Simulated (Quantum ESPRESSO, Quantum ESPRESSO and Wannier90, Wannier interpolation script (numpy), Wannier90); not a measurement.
# Turning the moments of VRu

Aim: see how the Hall vector of VRu follows the direction of the moments.

Main program and level: Quantum ESPRESSO and Wannier90; PBE, plane waves, spinors with spin–orbit coupling; Wannier interpolation.

### 1. Set-up

The structure is cubic, space group Pm-3m (No. 221). The conventional cell has a = 2.990 Å, b = 2.990 Å, c = 2.990 Å, α = 90.00°, β = 90.00°, γ = 90.00°. V has 8 Ru at 2.59 Å nearest. Nearest to Ru lie 8 V at 2.59 Å. Farther neighbours are not listed.

The cell is taken from the Crystallography Open Database. 

### 2. SCF on spinors, Quantum ESPRESSO

Anomalous and spin Hall currents need spin–orbit coupling here, so the states are spinors from the start. The run fixes the density and the energy scale for the windows of the Wannier step. With the coupling on, the direction of the moments lowers the symmetry and decides which components may be finite.

Starting order: parallel moments, majority spin along (0.00, 0.00, 1.00).

Contents of scf.in:

```
&control
  calculation = 'scf', prefix = 'w', outdir = './tmp', pseudo_dir = './pseudo'
/
&system
  ibrav = 0, nat = 2, ntyp = 2
  ecutwfc = 71
  occupations = 'smearing', smearing = 'fd', degauss = 0.003675
  nbnd = 55
  noncolin = .true., lspinorb = .true.
  starting_magnetization(1) = 0.173, angle1(1) = 0.0000, angle2(1) = 0.0000
  starting_magnetization(2) = 0.141, angle1(2) = 0.0000, angle2(2) = 0.0000
/
&electrons
  conv_thr = 1e-09, mixing_beta = 0.4, mixing_mode = 'plain', electron_maxstep = 100
/
CELL_PARAMETERS angstrom
 2.99000000 0.00000000 0.00000000
 0.00000000 2.99000000 0.00000000
 0.00000000 0.00000000 2.99000000
ATOMIC_SPECIES
 V 1.0 V.upf
 Ru 1.0 Ru.upf
ATOMIC_POSITIONS crystal
 V 0.50000000 0.50000000 0.50000000
 Ru 0.00000000 0.00000000 0.00000000
K_POINTS automatic
 7 7 7 0 0 0
```

The run is started by

```sh
$ OMP_NUM_THREADS=1 mpirun -n 8 pw.x -nk 8 -in scf.in > scf.out
```

The log of the run:

```text
[excerpt: banner, timings and solver notes left out]
Program PWSCF v.7.5 starts
     bravais-lattice index     =            0
     lattice parameter (alat)  =       5.6503  a.u.
     unit-cell volume          =     180.3890 (a.u.)^3
     number of atoms/cell      =            2
     number of atomic types    =            2
     number of electrons       =        29.00
     number of Kohn-Sham states=           55
[...]
Called by *egterg:
     Called by h_psi:
                                        0.00s GPU  (     278 calls)
     General routines
     Parallel routines
=------------------------------------------------------------------------------=
   JOB DONE.
=------------------------------------------------------------------------------=
=------------------------------------------------------------------------------=
   JOB DONE.
=------------------------------------------------------------------------------=
[key lines of the parts left out:]
total magnetization       =    -0.00    -0.00     0.50 Bohr mag/cell
!    total energy              =    -349.78641047 Ry
the Fermi energy is    21.1508 ev
convergence has been achieved in  17 iterations
```

The job ended after 20 s (8 MPI ranks of Arm Neoverse V2, shared host).

Read from the output:

* Fermi energy: 21.15 eV
* magnetization: 0, 0, 0.5 μB
* absolute magnetization: 0.67 μB

The largest moment ends at 0.52 μB, far under the largest typed one.

### 3. States on the Wannier mesh

This interface needs every point of a uniform mesh, without symmetry, and many empty states for the outer window.

Contents of nscf.in:

```
&control
  calculation = 'nscf', prefix = 'w', outdir = './tmp', pseudo_dir = './pseudo', verbosity = 'low'
/
&system
  ibrav = 0, nat = 2, ntyp = 2
  ecutwfc = 71
  occupations = 'smearing', smearing = 'fd', degauss = 0.003675
  nbnd = 90
  noncolin = .true., lspinorb = .true.
  starting_magnetization(1) = 0.173, angle1(1) = 0.0000, angle2(1) = 0.0000
  starting_magnetization(2) = 0.141, angle1(2) = 0.0000, angle2(2) = 0.0000
  nosym = .true., noinv = .true.
/
&electrons
  conv_thr = 1e-09, mixing_beta = 0.4, mixing_mode = 'plain', electron_maxstep = 100, diago_full_acc = .true.
/
CELL_PARAMETERS angstrom
 2.99000000 0.00000000 0.00000000
 0.00000000 2.99000000 0.00000000
 0.00000000 0.00000000 2.99000000
ATOMIC_SPECIES
 V 1.0 V.upf
 Ru 1.0 Ru.upf
ATOMIC_POSITIONS crystal
 V 0.50000000 0.50000000 0.50000000
 Ru 0.00000000 0.00000000 0.00000000
K_POINTS crystal
125
 0.0000000000 0.0000000000 0.0000000000 0.00800000
 0.0000000000 0.0000000000 0.2000000000 0.00800000
 0.0000000000 0.0000000000 0.4000000000 0.00800000
 ... (the rest of the uniform mesh)
```

The run is started by

```sh
$ OMP_NUM_THREADS=1 mpirun -n 8 pw.x -nk 8 -in nscf.in > nscf.out
```

The log of the run:

```text
[excerpt: banner, timings and solver notes left out]
[banner, memory and clock lines left out]
     bravais-lattice index     =            0
     lattice parameter (alat)  =       5.6503  a.u.
     unit-cell volume          =     180.3890 (a.u.)^3
     number of atoms/cell      =            2
     number of atomic types    =            2
     number of electrons       =        29.00
     number of Kohn-Sham states=           90
     kinetic-energy cutoff     =      71.0000  Ry
     charge density cutoff     =     284.0000  Ry
[...]
new r_m :   0.3572 (alat units)  2.0185 (a.u.) for type    2
     The potential is recalculated from file :
     ./tmp/w.save/charge-density
     Starting wfcs are   40 randomized atomic wfcs +   50 random wfcs
     Band Structure Calculation
     End of band structure calculation
     Number of k-points >= 100: set verbosity='high' to print the bands.
     the Fermi energy is    21.1681 ev
     (compare with:    21.1508 eV, computed in scf)
     XML data file, pseudopotentials, collected wavefunctions
                                        0.00s GPU  (     604 calls)
                                        0.00s GPU  (     604 calls)
```

It took 58 s on 8 MPI ranks.

### 4. The interface to Wannier90

Overlaps between neighbouring points give spreads and the position operator; the spin matrices serve the spin current.

Contents of pw2wan.in:

```
&inputpp
  outdir = './tmp', prefix = 'w', seedname = 'w'
  write_mmn = .true., write_amn = .true., write_spn = .true., spn_formatted = .true.
/
```

The run is started by

```sh
$ OMP_NUM_THREADS=1 mpirun -n 8 pw2wannier90.x -in pw2wan.in > pw2wannier90.out
```

The log of the run:

```text
[excerpt: banner, timings and solver notes left out]
[banner, memory and clock lines left out]
     Reading nscf_save data
     ./tmp/w.save/
     IMPORTANT: XC functional enforced from input :
     Exchange-correlation= PBE
                           (   1   4   3   4   0   0   0)
     Any further DFT definition will be discarded
     Please, verify this is what you really want
     Reading collected, re-writing distributed wavefunctions
      Spin CASE ( non-collinear )
  Wannier mode is: standalone
  -----------------
  *** Reading nnkp
  -----------------
[...]
0.500000    0.500000    0.500000  1  1  1    1.000000
[... cut ...]
  *** Compute  A projections
  Number of local k points =      125
  AMN calculated
  ---------------
  *** Compute  M
  ---------------
  Number of local k points =      125
  MMN calculated
  ------------------
  *** Compute  Spin
  ------------------
  Number of local k points =      125
  SPIN calculated
  *** Orbital terms are not computed
  *** SHC terms are not computed
  ----------------
  *** Write bands
  ----------------
  *** Plot info is not printed
  *** Parity info is not printed
  ------------
  *** Stop pp
  ------------
     Internal routines:
     Internal routines:
```

Elapsed: 18 s, on 8 MPI ranks.

### 5. Wannier90

The subspace is chosen for smoothness across the zone with the frozen states kept; with no localisation steps the functions are the projections of the trial orbitals on that subspace.

Contents of w.win:

```
num_wann = 36
num_bands = 74
exclude_bands = 1-16
dis_win_max = 68.01
dis_froz_max = 24.15
dis_num_iter = 100
dis_conv_tol = 1e-7
dis_mix_ratio = 0.8
num_iter = 0
conv_tol = 1e-6
conv_window = 4
num_print_cycles = 50
guiding_centres = true
spinors = true
spn_formatted = true
write_u_matrices = true
begin projections
f=0.500000,0.500000,0.500000:s;p;d
f=0.000000,0.000000,0.000000:s;p;d
end projections
begin unit_cell_cart
ang
 2.99000000 0.00000000 0.00000000
 0.00000000 2.99000000 0.00000000
 0.00000000 0.00000000 2.99000000
end unit_cell_cart
begin atoms_frac
V 0.50000000 0.50000000 0.50000000
Ru 0.00000000 0.00000000 0.00000000
end atoms_frac
mp_grid = 5 5 5
begin kpoints
 0.0000000000 0.0000000000 0.0000000000
 0.0000000000 0.0000000000 0.2000000000
 0.0000000000 0.0000000000 0.4000000000
 ... (the rest of the uniform mesh)
end kpoints
```

The run is started by

```sh
$ OMP_NUM_THREADS=1 mpirun -n 8 wannier90.x w > wannier90.out
```

The log of the run:

```text
[excerpt: banners, tables of k-points and intermediate centres left out]
                                    SYSTEM
                                    ------
                              Lattice Vectors (Ang)
                    a_1     2.990000   0.000000   0.000000
                    a_2     0.000000   2.990000   0.000000
                    a_3     0.000000   0.000000   2.990000
                   Unit Cell Volume:      26.73090  (Ang^3)
                        Reciprocal-Space Vectors (Ang^-1)
                    b_1     2.101400   0.000000   0.000000
[...]
 All done: wannier90 exiting
```

Numbers from this step:

- gauge-invariant spread: 26.16 Å²
- diagonal spread: 5.70e-5 Å²
- off-diagonal spread: 19.18 Å²
- total spread: 45.34 Å²

Interpolated by postw90 (geninterp) along a path through the zone, the model misses the run's bands near the Fermi energy by 11 meV r.m.s. (75 meV at most).

### 6. Berry-phase sums

Now the model is summed over the zone. Several meshes show the convergence; the finer ones use the symmetry of the state to skip equivalent points.

A script takes Wannier90's subspace and gauge as they are, with no iterations of its own, and reads the exact spin matrices. Pairs of states closer than 0.02 eV are damped in the spin and orbital sums (the key broadening serves the optics alone). Meshes are rounded to multiples of the Wannier mesh, and the results are averaged over the point group, which imposes its zeros and equalities. Vectors are given as (σ_yz, σ_zx, σ_xy). The axis is that of the majority spin, which the programs print as a positive magnetization (up less down electrons); the magnetic moment of electrons points against their spin, so papers that count along it give the other sign.

Contents of berry.in:

```
seed = w
model = wannier90
reduce_mesh = true
fermi_energy = 21.15076
temperature = 200
threads = 8
electrons = 13
moments = 0.000 0.000 0.521  0.000 -0.000 -0.077
meshes = 35 35 35  70 70 70  105 105 105
outer_window = 12.89 68.01
frozen_window = 12.89 24.15
broadening = 0.2
plane = -0.5 -0.0 -0.5  1 0 0  0 0 1
plane_points = 61
node_window = 0.2
node_mesh = 14
```

The run is started by

```sh
$ python berry.py berry.in
```

The log of the run:

```text
Wannier interpolation of Berry-phase quantities

 bands 74, functions 36, k-points 125 (5 5 5), neighbours 6
 states in the outer window: 68 to 73; frozen: 20 to 22
 subspace: Omega_I = 26.1561 A^2 [...]; least singular value of the projections 1.14e-01; [...]; share on the trial orbitals 0.9897
 total spread 45.3382 A^2
   n      centre (A)                     spread (A^2)
   1    1.4950    1.4950    1.4950     1.8797
   2    1.4950    1.4950    1.4950     1.9225
   3    1.4950    1.4950    1.4950     1.8099
   4    1.4950    1.4950    1.4950     1.8415
   5    1.4950    1.4950    1.4950     1.8100
   6    1.4950    1.4950    1.4950     1.8415
[...]
sums are averaged over 16 operations of the point group (8 with time reversal)
 Fermi level of the model for 13 electrons at 200 K: 21.1715 eV (+21 meV from the typed one)
 model ready after 10 s

 anomalous Hall conductivity at the Fermi level (S/cm)
   mesh            T = 0: yz          zx          xy    |  T: yz          zx          xy       seconds   points summed
   35   35   35          0.0         0.0       -85.4  |         0.0         0.0      -204.5      15.7     42875
   70   70   70          0.0         0.0      -288.1  |         0.0         0.0      -246.2      13.1     36000
  105  105  105          0.0         0.0      -665.3  |         0.0         0.0      -291.5      32.6     90750
 mesh 35 35 35: spin Hall z:xy x:yz y:zx      15.3    -174.3    -296.9; orbital    4495.4    4382.3    4464.2; Nernst   0.000   0.000  -1.933
 mesh 70 70 70: spin Hall z:xy x:yz y:zx      13.8    -274.8    -308.8; orbital    4517.0    4434.3    4457.4; Nernst   0.000   0.000  -1.601
 mesh 105 105 105: spin Hall z:xy x:yz y:zx      17.8    -261.9    -294.7; orbital    4519.8    4433.6    4458.2; Nernst   0.000   0.000  -1.868
 largest part removed by the averaging on the shifted mesh 35 35 35 (noise of model and mesh): ahc 11, shc 69, ohc 41

 at the Fermi level, T = 200 K: states below 13.000, density of states 2.684 /eV a cell
 anomalous Nernst conductivity yz zx xy (A/(m K)):     0.000     0.000    -1.868
 plasma energies xx yy zz (eV):    6.244    6.244    6.252
 spin moment of the model (muB):    0.000    0.000    0.572
 orbital moment about the atoms (muB):   0.0000   0.0000  -0.0098
 spin Hall conductivity ((hbar/e) S/cm); rows current, columns field
   x         0.0        0.0        0.0
             0.0        0.0     -261.9
             0.0      294.7        0.0
   y         0.0        0.0      261.9
             0.0        0.0        0.0
          -294.7        0.0        0.0
   z         0.0       17.8        0.0
           -17.8        0.0        0.0
             0.0        0.0        0.0
 orbital (atom-centred) Hall conductivity ((hbar/e) S/cm); rows current, columns field
   x         0.0        0.0        0.0
             0.0        0.0     4433.6
             0.0    -4458.2        0.0
   y         0.0        0.0    -4433.6
             0.0        0.0        0.0
          4458.2        0.0        0.0
   z         0.0     4519.8        0.0
         -4519.8        0.0        0.0
             0.0        0.0        0.0
[...]
curvature map on 61 x 61 points: largest |Omega| x y z (A^2)      841.9        0.0     1459.6

 touching points of neighbouring bands within 0.2 eV: 40 found (13 s; the search isn't exhaustive)
    k (fractional)              lower band  E-EF (eV)  Chern number
   0.0719  -0.0719   0.2082       14       0.192 line or unresolved
  -0.0719   0.0719   0.2082       14       0.192 line or unresolved
   0.4946  -0.4654   0.0000        9      -0.019 line or unresolved
   0.1484  -0.2047  -0.5000       13      -0.181 line or unresolved
  -0.2047   0.1484  -0.5000       13      -0.181 line or unresolved
  -0.1988   0.5000   0.1578       13      -0.178 line or unresolved
   0.5000  -0.1988   0.1578       13      -0.178 line or unresolved
   0.0673   0.0167   0.5000       16      -0.044 line or unresolved
   0.0000   0.1492  -0.2603       15       0.058 line or unresolved
   0.1492   0.0000  -0.2603       15       0.058 line or unresolved
   0.3086  -0.2250   0.0000       14       0.019 line or unresolved
  -0.2250   0.3086   0.0000       14       0.019 line or unresolved
  -0.3826  -0.2090   0.0000       14      -0.181 line or unresolved
  -0.2090  -0.3826   0.0000       14      -0.181 line or unresolved
   0.0000   0.4809  -0.4632        9      -0.089 line or unresolved
   0.4809   0.0000  -0.4632        9      -0.089 line or unresolved
   0.1505   0.0000   0.2944       14      -0.109       -1
   0.0000   0.1505   0.2944       14      -0.109       -1
   0.3711   0.0000   0.1510       16       0.165 line or unresolved
   0.0000   0.3711   0.1510       16       0.165 line or unresolved
   0.1243   0.0000   0.3988       16       0.109 line or unresolved
   0.0000   0.1243   0.3988       16       0.109 line or unresolved
   0.3817   0.2094   0.0000       14      -0.178 line or unresolved
   0.2094   0.3817   0.0000       14      -0.178 line or unresolved
   0.0132   0.2752   0.2346       14       0.112 line or unresolved
   0.2752   0.0132   0.2346       14       0.112 line or unresolved
   0.1558   0.2234   0.0000       13       0.001 line or unresolved
   0.2234   0.1558   0.0000       13       0.001 line or unresolved
  -0.1505   0.0000  -0.2944       14      -0.109       +1
   0.0000  -0.1505  -0.2944       14      -0.109       +1
  -0.1959   0.1596   0.0000       13       0.104 line or unresolved
   0.1596  -0.1959   0.0000       13       0.104 line or unresolved
   0.0132   0.2752  -0.2346       14       0.112 line or unresolved
   0.2752   0.0132  -0.2346       14       0.112 line or unresolved
  -0.2758   0.0000   0.2323       14       0.104 line or unresolved
   0.0000  -0.2758   0.2323       14       0.104 line or unresolved
   0.5000   0.1988  -0.1578       13      -0.178 line or unresolved
   0.1988   0.5000  -0.1578       13      -0.178 line or unresolved
   0.0000  -0.1505   0.2944       14      -0.109       -1
  -0.1505   0.0000   0.2944       14      -0.109       -1

 done after 92 s
```

The job ended after 93 s (8 threads; peak memory 0.61 GiB).

Counting electrons on the dense mesh moves the Fermi energy by +21 meV from the typed one; the mesh and smearing of the self-consistent run and the miss of the model all enter. All sums of the script use the moved value.

The model follows the run's bands within 1.5 eV of the Fermi energy to 11 meV r.m.s. and 75 meV at worst, inside the 50 and 400 meV that were set as limits.

On the meshes from coarse to fine the Hall conductivity along the spin axis at 200 K reads -204, -246 and -292 S/cm. The last step changes it by about 16 %, so the sum is not converged.

On the meshes from coarse to fine the spin Hall component z:xy at 200 K reads 15, 14 and 18 (hbar/e) S/cm. The value is small, and the last step changes it by about 4.

T = 200 K, mesh [105, 105, 105]. The anomalous Hall conductivity, xy by shift of the Fermi energy, zero at the neutral filling:

| shift of the Fermi energy (eV) | anomalous Hall conductivity, xy (S/cm) |
| --- | --- |
| -1.50 | 73.6 |
| -1.35 | -54.4 |
| -1.20 | 46.2 |
| -1.05 | 7.6 |
| -0.95 | 7 |
| -0.80 | 6.8 |
| -0.65 | 62.6 |
| -0.50 | 102 |
| -0.35 | 146 |
| -0.20 | -222 |
| -0.05 | -504 |
| 0.00 | -292 |
| 0.05 | -106 |
| 0.20 | -216 |
| 0.35 | 230 |
| 0.50 | -162 |
| 0.65 | 109 |
| 0.80 | 125 |
| 0.95 | 298 |
| 1.05 | -94.8 |
| 1.20 | 342 |
| 1.35 | -191 |
| 1.50 | -104 |

T = 200 K, mesh [105, 105, 105]. Table of spin Hall conductivity, z:xy by shift of the Fermi energy, zero at the neutral filling:

| shift of the Fermi energy (eV) | spin Hall conductivity, z:xy ((hbar/e) S/cm) |
| --- | --- |
| -1.50 | 4.2 |
| -1.40 | 50.1 |
| -1.30 | 39.9 |
| -1.20 | 18.6 |
| -1.10 | -10 |
| -1.00 | -22.5 |
| -0.90 | -28.6 |
| -0.80 | -29.7 |
| -0.65 | -59.6 |
| -0.55 | -82.8 |
| -0.45 | -66.2 |
| -0.35 | -4.5 |
| -0.25 | 90.6 |
| -0.15 | 173 |
| -0.05 | 157 |
| 0.00 | 17.8 |
| 0.05 | -30.6 |
| 0.15 | 71.5 |
| 0.25 | 239 |
| 0.35 | 144 |
| 0.45 | 200 |
| 0.55 | 398 |
| 0.65 | 326 |
| 0.80 | 256 |
| 0.90 | 207 |
| 1.00 | 121 |
| 1.10 | 67.5 |
| 1.20 | 22.2 |
| 1.30 | -45.3 |
| 1.40 | -107 |
| 1.50 | -156 |

### 7. SCF on spinors, Quantum ESPRESSO

The moments are set along another axis, and the chain is run anew.

Starting order: parallel moments, majority spin along (0.58, 0.58, 0.58).

scf.in: that of step 2 with these lines changed.

```diff
@@ -9,4 +9,4 @@
   noncolin = .true., lspinorb = .true.
-  starting_magnetization(1) = 0.173, angle1(1) = 0.0000, angle2(1) = 0.0000
-  starting_magnetization(2) = 0.141, angle1(2) = 0.0000, angle2(2) = 0.0000
+  starting_magnetization(1) = 0.173, angle1(1) = 54.7356, angle2(1) = 45.0000
+  starting_magnetization(2) = 0.141, angle1(2) = 54.7356, angle2(2) = 45.0000
 /
```

The run is started by

```sh
$ OMP_NUM_THREADS=1 mpirun -n 8 pw.x -nk 8 -in scf.in > scf.out
```

The log of the run:

```text
[excerpt: banner, timings and solver notes left out]
[banner, memory and clock lines left out]
     bravais-lattice index     =            0
     lattice parameter (alat)  =       5.6503  a.u.
     unit-cell volume          =     180.3890 (a.u.)^3
     number of atoms/cell      =            2
     number of atomic types    =            2
     number of electrons       =        29.00
[...]
xc contribution           =     -57.07184976 Ry
     ewald contribution        =    -272.45667280 Ry
     total magnetization       =     0.29     0.29     0.29 Bohr mag/cell
     absolute magnetization    =     0.67 Bohr mag/cell
     convergence has been achieved in  17 iterations
     XML data file, charge density, pseudopotentials, collected wavefunctions
                                        0.00s GPU  (     336 calls)
                                        0.00s GPU  (     336 calls)
[key lines of the parts left out:]
!    total energy              =    -349.78641044 Ry
the Fermi energy is    21.1508 ev
```

It took 23 s on 8 MPI ranks.

Numbers from this step:

```yaml
fermi_energy: 21.15 eV
magnetization: 0.29, 0.29, 0.29 μB
absolute_magnetization: 0.67 μB
```

The largest moment ends at 0.52 μB, far under the largest typed one.

[end of part 1 of 2]

[Logs and program files are shortened in this print: banners, set-up blocks, solver, clock and traceback lines can be left out without a mark of their own.]

[Logs are printed without paths, hosts, clocks, repeated set-up lines and the standing remarks that a program may print on its own settings, such as how far it seeks lower states.]

[Hosts, paths, dates, database ids (printed as entryN), source tags and the programs' standing remarks are cut or masked in the printed files.]

[Where a cell is said to come from a database of computed structures, the database is the Materials Project.]

[Lattice constants of own cells that a recipe calls measured were typed without a cited source.]
